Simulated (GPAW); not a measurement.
Consider AlP (F-43m).

```cif
data_structure
_symmetry_space_group_name_H-M 'P 1'
_symmetry_Int_Tables_number 1
_cell_length_a 3.8544
_cell_length_b 3.8544
_cell_length_c 3.8544
_cell_angle_alpha 60.000
_cell_angle_beta 60.000
_cell_angle_gamma 60.000
_cell_volume 40.49
loop_
_atom_site_label
_atom_site_type_symbol
_atom_site_fract_x
_atom_site_fract_y
_atom_site_fract_z
_atom_site_occupancy
P1 P 0.75000 0.75000 0.75000 1
Al2 Al 0.00000 0.00000 0.00000 1
```

Absorber: atom 2, with 4 P at 2.36 Å (tetrahedral, site symmetry -43m). Method: GPAW, LDA, full core hole (charged cell), 8-atom cell with 5.5 Å between holes, 5×5×5 k points, dipole transitions, Gaussian full width 0.9 eV up to 4 eV, rising linearly to 3.5 eV at 25 eV.

The database entry behind the starting cell differs from later determinations by our own check (0.1 to 0.3 % short, probably kX units), so it need not match the best structure at ambient conditions.

**Question.** Where do the maxima of the Al K edge fall?

Main maxima up to 24 eV above the zero (height): 3.2 eV (2.28), 5.6 eV (0.86), 7.4 eV (0.99) and 12.6 eV (1.06). A K edge sees empty p states on the absorber. The total-energy difference plus the lowest empty eigenvalue puts the zero at 1564.31 eV. One term is added: -13.88 eV, since the hole is spin-paired here and a spin-polarised one costs that much less in the free atom (computed apart). The photon energy is then 1550.43 eV. The tabulated edge of the element is 1559 eV. The functional and the charged cell's background leave an error in such absolute values: in the free atom LDA prices this hole 7.2 eV below PBE (computed apart), and PBE is itself good to a few eV.

The Al K spectrum (energy from the lowest empty level; intensity scaled to a mean of 1 over the first 20 eV):

```csv
E (eV),intensity
-2.0,0.00
-1.4,0.00
-0.8,0.00
-0.2,0.09
0.4,0.44
1.0,1.00
1.6,1.07
2.2,1.47
2.8,2.08
3.4,2.21
4.0,1.55
4.6,0.95
5.2,0.81
5.8,0.83
6.4,0.70
7.0,0.90
7.6,0.97
8.2,0.79
8.8,0.82
9.4,0.93
10.0,0.96
10.6,0.97
11.2,0.99
11.8,1.03
12.4,1.06
13.0,1.04
13.6,0.98
14.2,0.90
14.8,0.86
15.4,0.86
16.0,0.86
16.6,0.85
17.2,0.86
17.8,0.87
18.4,0.87
19.0,0.83
19.6,0.79
20.2,0.75
20.8,0.73
21.4,0.70
22.0,0.68
22.6,0.66
23.2,0.66
23.8,0.67
24.4,0.70
25.0,0.72
25.6,0.74
26.2,0.74
26.8,0.74
27.4,0.73
28.0,0.73
28.6,0.72
29.2,0.70
```

The holes are only 5.5 Å apart, so the shape is probably not converged with cell size; no larger cell was run here. The mesh is coarse (0.23 Å⁻¹ between points), so small maxima may be mesh ripples. Lifetime broadening is put in by hand, and intensities beyond about 20 eV depend on it and on the partial waves; weight that the partial waves miss at high energy is lost. The structure is a published determination, not relaxed.

Measured cost of the runs behind these results (GPAW, LDA, AlP, cutoff 430 eV), all on 4 MPI ranks of Arm Neoverse V1, shared host:

| run | atoms | k-mesh | spectrum's k-mesh | empty bands | core hole | wall time |
| --- | --- | --- | --- | --- | --- | --- |
| SCF | 2 | 8×8×8 | – | – | – | 3.5 s |
| core-level spectrum | 8 | 3×3×3 | 5×5×5 | 99 | FCH | 23 s |

[Banner, clock and machine lines of the logs are left out without a mark of their own.]

[Logs are printed without paths, hosts, clocks, repeated set-up lines and the standing remarks that a program may print on its own settings, such as how far it seeks lower states.]

[Hosts, paths, dates, database ids (printed as entryN), source tags and the programs' standing remarks are cut or masked in the printed files.]

[Lists of maxima count a maximum above −3 eV only where it reaches 4 % of the highest in the window and stands out from its surroundings by 2 % of it (1.5 % where it reaches 55 %); shoulders and weaker maxima are passed over, and of the rest the first, up to two pre-edge ones and the few strongest are named.]
